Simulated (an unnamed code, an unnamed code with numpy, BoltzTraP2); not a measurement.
# KBr: |S| of electrons against n = N_ionised, fitted and tested on a withheld row

System: KBr, 1 K and 1 Br in the cell, space group Fm-3m. Cell as run: a = 4.505, b = 4.505, c = 4.505 Å, angles 60.0, 60.0, 60.0°, 2 atoms. From the study “What limits the mobility in KBr”.

Method: DFT LDA, scalar-relativistic, plane waves, PAW (unnamed code). Settings shared by all rows: cutoff 420 eV. The relaxation-time mobilities include in-scattering, computed again from the inputs after a first pass without it. The continuum model cannot tell whether a carrier traps itself on a few atoms, as holes do in many halides and oxides. Two models stand side by side: the polaron model dresses the carrier and counts polar modes alone, while the relaxation-time model keeps the bare mass and adds acoustic and impurity scattering, so their mobilities need not agree. Hellwarth's formula also reads low where kT is well under the phonon energy, by about 3kT/2ħω. These are closed-form models on parabolic, isotropic bands, good for trends.

Parabolic valleys; elastic rates added, polar scattering with in-scattering (Rode's ladder).

Results; the value marked ? is withheld:

| n = N_ionised (cm⁻³) | \|S\| of electrons (μV/K) |
| --- | --- |
| 1.000e15 | 953 |
| 1.000e16 | 757 |
| 1.000e17 | ? |
| 1.000e18 | 378 |
| 1.000e19 | 192 |
| 1.000e20 | 61 |

Q: What |S| of electrons should the row at n = N_ionised = 1.000e17 cm⁻³ hold? Fit a suitable law to the other rows.

**Law.** For a non-degenerate semiconductor the Seebeck coefficient moves by (k/e) ln 10 = 198 μV/K for each decade of carriers, a straight line in log10 n. Only rows with |S| over 200 μV/K (a picked bound, near the onset of degeneracy) and past any maximum of |S| are used. In symbols, S = c0 + c1 log10 n, with |S| of electrons in μV/K.

**Fit.** Least squares on 3 rows: the means are 16.3333 for log10 n and 696 for the value; the sums about the means are Sxx = 4.66667 and Sxy = -893. So c1 = Sxy/Sxx = -191.36 and c0 = 696 − c1 × 16.3333 = 3821.5.

| n = N_ionised (cm⁻³) | log10 n | computed | fit | computed − fit |
| --- | --- | --- | --- | --- |
| 1.000e15 | 15 | 953 | 951.1 | 1.9 |
| 1.000e16 | 16 | 757 | 759.7 | -2.7 |
| 1.000e18 | 18 | 378 | 377.0 | 1.0 |

The slope is -191 μV/K a decade, 96 % of the non-degenerate 198.

**Prediction.** At n = N_ionised = 1.000e17 cm⁻³, log10 n = 17, so the law predicts 568.4 μV/K. The computed value is 565 μV/K, 3.4 below the prediction (0.6 % of it). The row lies between fitted rows, so this is an interpolation.

Measured cost of this study's runs, whether or not they are used above (LDA, KBr, 2 atoms), all on 2 threads of Intel Xeon Platinum 8488C (Sapphire Rapids), shared host:

| program | run | k-mesh | cutoff | dense mesh | runs | wall time |
| --- | --- | --- | --- | --- | --- | --- |
| unnamed code | SCF | 6×6×6 | 420 eV | – | 1 | 0.43 s |
| unnamed code | cell relaxation | 6×6×6 | 420 eV | – | 3 | 1.5 to 2 s each |
| unnamed code | SCF, dense-mesh levels and bands, from a saved state | 6×6×6 | 420 eV | 18×18×18 | 1 | 2.5 s |
| unnamed code | SCF and states at listed k-points, from a saved state | 6×6×6 | 420 eV | – | 1 | 1.6 s |
| BoltzTraP2 | BoltzTraP2 interpolation and integration | – | – | 18×18×18 | 1 | 6.4 s |
| unnamed code | SCF and states at listed k-points | 6×6×6 | 420 eV | – | 6 | 0.58 to 0.9 s each |
| unnamed code | DFPT phonons | 6×6×6 | 420 eV | – | 1 | 8.3 s |

[Hosts, paths, dates, database ids (printed as entryN), source tags and the programs' standing remarks are cut or masked in the printed files.]
